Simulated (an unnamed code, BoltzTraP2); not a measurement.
# Strain and the band edges of AgCl

Aim: how do the band edges of AgCl move and split under small strains?

Method: DFT PBEsol, scalar-relativistic, plane waves, PAW, in the unnamed code.

Most raw output is cut from this account.

The database entry behind the starting cell lists a pressure of 8.6 GPa, so it need not match the best structure at ambient conditions.

**1. Set-up**

The structure is monoclinic, space group P2_1/m (No. 11). Conventional cell: a = 3.530 Å, b = 4.011 Å, c = 5.243 Å, α = 90.00°, β = 100.69°, γ = 90.00°. Nearest to Ag lie 6 Cl at 2.55 to 2.80 Å. Nearest to Cl lie 6 Ag at 2.55 to 2.80 Å. Farther neighbours and most contacts between anions are not listed.

**2. The cell as tabulated**

The cell keeps its given size, so that the results do not carry the functional's error in volume. The ions relax in it.

Input file input.yaml:

```yaml
crystal:
  lattice:
    - [3.53, 0.0, 0.0]
    - [0.0, 4.011, 0.0]
    - [-0.972551, 0.0, 5.152009]
  atoms:
    - { symbol: Ag, position: [0.157, 0.25, 0.21] }
    - { symbol: Ag, position: [0.843, 0.75, 0.79] }
    - { symbol: Cl, position: [0.308, 0.25, 0.705] }
    - { symbol: Cl, position: [0.692, 0.75, 0.295] }
kpoints:
  mp_grid: { grid: [8, 8, 6] }
hamiltonian:
  xc: pbesol
scf:
  occupations: { method: gaussian, width: 0.02 }
output:
  forces: true
  stress: true
  eigenvalues: true
  populations: true
  write_density: true
  write_potential: true
  elf: true
  volumetric_format: npy
relax:
  adjacent_minimum: "off"
  f_tol: 0.001
  max_steps: 60
```

Run with:

```bash
dft run input.yaml --threads 2 --pin off --max-ram 5120MiB --backend cpu --events-out ev --progress --plain --runs-dir out
```

It took 32 s on 2 threads of Intel Xeon Platinum 8375C at 2.90GHz (Ice Lake), shared host; peak memory 0.56 GiB; 63 s of CPU time.

The steps of the relaxation:

```
step  energy less that of the first step (eV)  largest force component (eV/Å)
   1                                   0.0000                          0.8418
   2                                  -0.1053                          0.1348
   3                                  -0.1106                          0.0776
   4                                  -0.1141                          0.0034
   5                                  -0.1141                          0.0035
   6                                  -0.1141                          0.0009
```

Forces are held to the 4 operations that the run works with; a distortion that breaks them can't arise in this run.

The atoms that moved most (Å):

```
atom      dx     dy      dz  length
 Cl4  -0.045  0.000  -0.109   0.118
 Cl3   0.045  0.000   0.109   0.118
 Ag2   0.053  0.000   0.051   0.073
 Ag1  -0.053  0.000  -0.051   0.073
```

Final coordinates:

```xyz
4
Lattice="3.5300 0.0000 0.0000 0.0000 4.0110 0.0000 -0.9726 0.0000 5.1520" Properties=species:S:1:pos:R:3 pbc="T T T"
Ag    0.2971    1.0027    1.0312
Ag    2.2603    3.0082    4.1208
Cl    0.4471    1.0027    3.7413
Cl    2.1104    3.0082    1.4107
```

This step gave:

| Item | Value |
| --- | --- |
| free energy | -17167.5099 eV |
| pressure | 4.202 GPa |
| energy per atom | -4291.8775 eV |
| volume per atom | 18.24 Å³ |
| VBM k | -0.5, 0, -0.5 |
| CBM k | 0, 0, 0 |
| gap on the ground-state mesh | 0.6241 eV |
| direct gap on the ground-state mesh | 2.280 eV |

The relaxation ends 29 meV an atom lower, with a largest force component of 9.4e-4 eV/Å.

**3. Effective masses**

The curvature is taken from levels at small steps around each extremum, in 13 directions and at two step lengths.

Input file input.yaml:

```yaml
crystal:
  lattice:
    - [3.53, 0.0, 0.0]
    - [0.0, 4.011, 0.0]
    - [-0.972551, 0.0, 5.152009]
  atoms:
    - { symbol: Ag, position: [0.1393215049, 0.25, 0.200159531] }
    - { symbol: Ag, position: [0.8606784951, 0.75, 0.799840469] }
    - { symbol: Cl, position: [0.3267147774, 0.25, 0.7261836176] }
    - { symbol: Cl, position: [0.6732852226, 0.75, 0.2738163824] }
kpoints:
  mp_grid: { grid: [8, 8, 6] }
hamiltonian:
  xc: pbesol
scf:
  occupations: { method: gaussian, width: 0.01 }
  n_extra_bands: 10
output:
  eigenvalues: true
  eigenstates:
    kpoints:
      - [0.0, 0.0, 0.0]
      - [0.004494536, 0.0, -0.00123829]
      - [0.0, 0.005106964, 0.0]
      - [0.0, 0.0, 0.006559742]
      - [0.003178117, 0.003611169, -0.000875604]
      - [0.003178117, -0.003611169, -0.000875604]
      - [0.003178117, 0.0, 0.003762834]
      - [0.003178117, 0.0, -0.005514041]
      [... 151 more points cut here ...]
checkpoint:
  read: start.run
  write: ck
  compress: false
  write_wavefunctions: false
  write_every: 100000
```

Elapsed: 8.5 s, on 2 threads; peak memory 0.53 GiB; 17 s of CPU time.

Numbers from this step:

```yaml
gap: 0.6241 eV
least_direct_gap_at_the_extrema: 2.280 eV
```

Principal masses from central differences at 0.008 and 0.03 1/Å; none where several bands meet, where no mass tensor could be fitted or where the gap at the point is too small for a parabola. Band extrema:

```
      band  point    k1  k2    k3  valleys in the zone  degeneracy  E - E_VBM (eV)  direct gap there (eV)  m1 (m_e)  m2 (m_e)  m3 (m_e)  DOS mass of one valley (m_e)  conductivity mass (m_e)  non-parabolicity (1/eV)
conduction      Γ     0   0     0                    1           1          0.6241                   2.28     0.234     0.235     0.293                         0.252                    0.251                        -
   valence      A  -0.5   0  -0.5                    1           1               0                   2.86     0.363     0.482      11.2                          1.25                     0.61                        -
   valence      Y  -0.5   0     0                    1           1         -0.0488                  3.917         -         -         -                             -                        -                        -
```

The refined gap is 0.624 eV, within a few meV of the value on the ground-state mesh.

**4. Strained cell: uniform, +0.5 %**

Uniform scaling of the cell gives the volume potentials and the stiffness against it.

The cell differs from the one that the last finished run ended in (a 3.530 → 3.548 Å, b 4.011 → 4.031 Å, c 5.243 → 5.269 Å).

Input file input.yaml:

```yaml
crystal:
  lattice:
    - [3.54765, 0.0, 0.0]
    - [0.0, 4.031055, 0.0]
    - [-0.977413755, 0.0, 5.177769045]
  atoms:
    - { symbol: Ag, position: [0.1393215049, 0.25, 0.200159531] }
    - { symbol: Ag, position: [0.8606784951, 0.75, 0.799840469] }
    - { symbol: Cl, position: [0.3267147774, 0.25, 0.7261836176] }
    - { symbol: Cl, position: [0.6732852226, 0.75, 0.2738163824] }
kpoints:
  mp_grid: { grid: [6, 6, 4] }
hamiltonian:
  xc: pbesol
scf:
  occupations: { method: gaussian, width: 0.01 }
  n_extra_bands: 7
output:
  forces: true
  stress: true
  eigenvalues: true
  eigenstates: { kpoints: [[0.0, 0.0, 0.0], [0.5, 0.0, 0.5]] }
  write_potential: true
  volumetric_format: npy
relax:
  adjacent_minimum: "off"
  f_tol: 0.002
  max_steps: 30
```

Elapsed: 12 s, on 2 threads; peak memory 0.44 GiB; 22 s of CPU time.

The steps of the relaxation:

```
step  energy less that of the first step (eV)  largest force component (eV/Å)
   1                                   0.0000                          0.0206
   2                                  -0.0003                          0.0072
   3                                  -0.0003                          0.0044
   4                                  -0.0003                          0.0013
```

The run keeps the 4 symmetry operations that it works with, so distortions that break them were not tested.

The atoms that moved most (Å):

```
atom      dx     dy      dz  length
 Cl3  -0.013  0.000   0.004   0.014
 Cl4   0.013  0.000  -0.004   0.014
 Ag1   0.013  0.000   0.003   0.014
 Ag2  -0.013  0.000  -0.003   0.014
```

Final coordinates:

```
Ag Cl
1.0
     3.54765    0.00000    0.00000
     0.00000    4.03106    0.00000
    -0.97741    0.00000    5.17777
Ag Cl
2 2
Direct
  0.14321 0.25000 0.20083
  0.85679 0.75000 0.79917
  0.32314 0.25000 0.72688
  0.67686 0.75000 0.27312
```

A gap read on the k-mesh alone can miss the band edges.

From the run's Fermi level; bands 1 to 26 are filled. Levels at the listed points:

```
 k1  k2   k3  band 24 (eV)  band 25 (eV)  band 26 (eV)  band 27 (eV)  band 28 (eV)  band 29 (eV)
  0   0    0        -2.042        -1.971        -1.962        0.3114         2.359         7.476
0.5   0  0.5       -0.8391        -0.446       -0.3114         2.583         4.286         5.598
```

The pressure is 3.09 GPa.

**5. Strained cell: uniform, -0.5 %**

The same strain reversed: the difference of the two runs gives the linear term.

The cell differs from the one that the last finished run ended in (a 3.548 → 3.512 Å, b 4.031 → 3.991 Å, c 5.269 → 5.217 Å).

input.yaml: that of step 4 with these lines changed.

```diff
@@ -2,5 +2,5 @@
   lattice:
-    - [3.54765, 0.0, 0.0]
-    - [0.0, 4.031055, 0.0]
-    - [-0.977413755, 0.0, 5.177769045]
+    - [3.51235, 0.0, 0.0]
+    - [0.0, 3.990945, 0.0]
+    - [-0.967688245, 0.0, 5.126248955]
   atoms:
```

Elapsed: 12 s, on 2 threads; peak memory 0.45 GiB.

The steps of the relaxation:

```
step  energy less that of the first step (eV)  largest force component (eV/Å)
   1                                   0.0000                          0.0238
   2                                  -0.0003                          0.0076
   3                                  -0.0003                          0.0040
   4                                  -0.0003                          0.0025
   5                                  -0.0003                          0.0001
```

Forces are held to the 4 operations that the run works with; a distortion that breaks them can't arise in this run.

The atoms that moved most (Å):

```
atom      dx     dy      dz  length
 Cl3   0.012  0.000  -0.004   0.013
 Cl4  -0.012  0.000   0.004   0.013
 Ag1  -0.011  0.000  -0.003   0.011
 Ag2   0.011  0.000   0.003   0.011
```

Final coordinates:

```xyz
4
Lattice="3.5124 0.0000 0.0000 0.0000 3.9909 0.0000 -0.9677 0.0000 5.1262" Properties=species:S:1:pos:R:3 pbc="T T T"
Ag    0.2848    0.9977    1.0227
Ag    2.2599    2.9932    4.1036
Cl    0.4568    0.9977    3.7187
Cl    2.0878    2.9932    1.4076
```

From the run's Fermi level; bands 1 to 26 are filled. Levels at the listed points:

```
 k1  k2   k3  band 24 (eV)  band 25 (eV)  band 26 (eV)  band 27 (eV)  band 28 (eV)  band 29 (eV)
  0   0    0        -2.096        -1.996        -1.969        0.3137         2.374         7.442
0.5   0  0.5       -0.9435        -0.461       -0.3137         2.511          4.33         5.556
```

The pressure is 5.42 GPa.

**6. Strained cell: along x, +0.5 %**

A stretch along x gives the potentials and stresses for that axis.

The cell differs from the one that the last finished run ended in (a 3.512 → 3.548 Å, b 3.991 → 4.011 Å, c 5.217 → 5.244 Å).

input.yaml: that of step 5 with these lines changed.

```diff
@@ -2,5 +2,5 @@
   lattice:
-    - [3.51235, 0.0, 0.0]
-    - [0.0, 3.990945, 0.0]
-    - [-0.967688245, 0.0, 5.126248955]
+    - [3.54765, 0.0, 0.0]
+    - [0.0, 4.011, 0.0]
+    - [-0.977413755, 0.0, 5.152009]
   atoms:
```

Elapsed: 11 s, on 2 threads; peak memory 0.46 GiB; 20 s of CPU time.

Relaxation path:

```
step  energy less that of the first step (eV)  largest force component (eV/Å)
   1                                   0.0000                          0.0068
   2                                   0.0000                          0.0024
   3                                   0.0000                          0.0031
   4                                   0.0000                          0.0010
```

Forces are held to the 4 operations that the run works with; a distortion that breaks them can't arise in this run.

Final coordinates:

```cif
data_structure
_symmetry_space_group_name_H-M 'P 1'
_symmetry_Int_Tables_number 1
_cell_length_a 3.5476
_cell_length_b 4.0110
_cell_length_c 5.2439
_cell_angle_alpha 90.000
_cell_angle_beta 100.742
_cell_angle_gamma 90.000
_cell_volume 73.31
loop_
_atom_site_label
_atom_site_type_symbol
_atom_site_fract_x
_atom_site_fract_y
_atom_site_fract_z
_atom_site_occupancy
Ag1 Ag 0.14100 0.25000 0.20030 1
Ag2 Ag 0.85900 0.75000 0.79970 1
Cl3 Cl 0.32530 0.25000 0.72632 1
Cl4 Cl 0.67470 0.75000 0.27368 1
```

From the run's Fermi level; bands 1 to 26 are filled. Levels at the listed points:

```
 k1  k2   k3  band 24 (eV)  band 25 (eV)  band 26 (eV)  band 27 (eV)  band 28 (eV)  band 29 (eV)
  0   0    0        -2.058        -1.971        -1.968        0.3176         2.386          7.45
0.5   0  0.5       -0.8692       -0.4573       -0.3176         2.558          4.32         5.601
```

**7. Strained cell: along x, -0.5 %**

The cell differs from the one that the last finished run ended in (a 3.548 → 3.512 Å; other edges change by under 0.2 %).

input.yaml: that of step 6 with these lines changed.

```diff
@@ -2,5 +2,5 @@
   lattice:
-    - [3.54765, 0.0, 0.0]
+    - [3.51235, 0.0, 0.0]
     - [0.0, 4.011, 0.0]
-    - [-0.977413755, 0.0, 5.152009]
+    - [-0.967688245, 0.0, 5.152009]
   atoms:
```

Run time: 12 s. Hardware: 2 threads; peak memory 0.45 GiB; 23 s of CPU time.

Hardly anything moved in the relaxation; the energy changed by under 0.2 meV an atom.

From the run's Fermi level; bands 1 to 26 are filled. Levels at the listed points:

```
 k1  k2   k3  band 24 (eV)  band 25 (eV)  band 26 (eV)  band 27 (eV)  band 28 (eV)  band 29 (eV)
  0   0    0        -2.079        -1.987        -1.967        0.3074         2.351          7.47
0.5   0  0.5       -0.9264         -0.45       -0.3074         2.533         4.297         5.556
```

**8. Strained cell: along y, +0.5 %**

A stretch along y gives the potentials and stresses for that axis.

The cell differs from the one that the last finished run ended in (a 3.512 → 3.530 Å, b 4.011 → 4.031 Å).

input.yaml: that of step 7 with these lines changed.

```diff
@@ -2,5 +2,5 @@
   lattice:
-    - [3.51235, 0.0, 0.0]
-    - [0.0, 4.011, 0.0]
-    - [-0.967688245, 0.0, 5.152009]
+    - [3.53, 0.0, 0.0]
+    - [0.0, 4.031055, 0.0]
+    - [-0.972551, 0.0, 5.152009]
   atoms:
```

Run time: 12 s. Hardware: 2 threads; peak memory 0.45 GiB; 22 s of CPU time.

From the run's Fermi level; bands 1 to 26 are filled. Levels at the listed points:

```
 k1  k2   k3  band 24 (eV)  band 25 (eV)  band 26 (eV)  band 27 (eV)  band 28 (eV)  band 29 (eV)
  0   0    0        -2.046        -1.967        -1.951        0.3134         2.359         7.465
0.5   0  0.5       -0.8757       -0.4535       -0.3134         2.565         4.292         5.588
```

**9. Strained cell: along y, -0.5 %**

The opposite sign, so that central differences cancel the even orders.

The cell differs from the one that the last finished run ended in (b 4.031 → 3.991 Å).

input.yaml: that of step 8 with these lines changed.

```diff
@@ -3,3 +3,3 @@
     - [3.53, 0.0, 0.0]
-    - [0.0, 4.031055, 0.0]
+    - [0.0, 3.990945, 0.0]
     - [-0.972551, 0.0, 5.152009]
```

Run time: 7.9 s. Hardware: 2 threads; peak memory 0.46 GiB.

From the run's Fermi level; bands 1 to 26 are filled. Levels at the listed points:

```
 k1  k2   k3  band 24 (eV)  band 25 (eV)  band 26 (eV)  band 27 (eV)  band 28 (eV)  band 29 (eV)
  0   0    0        -2.088        -1.986        -1.984         0.312          2.38         7.452
0.5   0  0.5       -0.9177        -0.453        -0.312         2.526         4.326         5.569
```

**10. Strained cell: along z, +0.5 %**

A stretch along z gives the potentials and stresses for that axis.

The cell differs from the one that the last finished run ended in (b 3.991 → 4.011 Å, c 5.243 → 5.268 Å).

input.yaml: that of step 9 with these lines changed.

```diff
@@ -3,4 +3,4 @@
     - [3.53, 0.0, 0.0]
-    - [0.0, 3.990945, 0.0]
-    - [-0.972551, 0.0, 5.152009]
+    - [0.0, 4.011, 0.0]
+    - [-0.972551, 0.0, 5.177769045]
   atoms:
```

Elapsed: 11 s, on 2 threads; peak memory 0.45 GiB.

(Part 1 of 2 ends here.)

[Launcher and loader lines and one remark on files are left out of these logs.]

[Logs are printed without paths, hosts, clocks, repeated set-up lines and the standing remarks that a program may print on its own settings, such as how far it seeks lower states.]

[Hosts, paths, dates, database ids (printed as entryN), source tags and the programs' standing remarks are cut or masked in the printed files.]
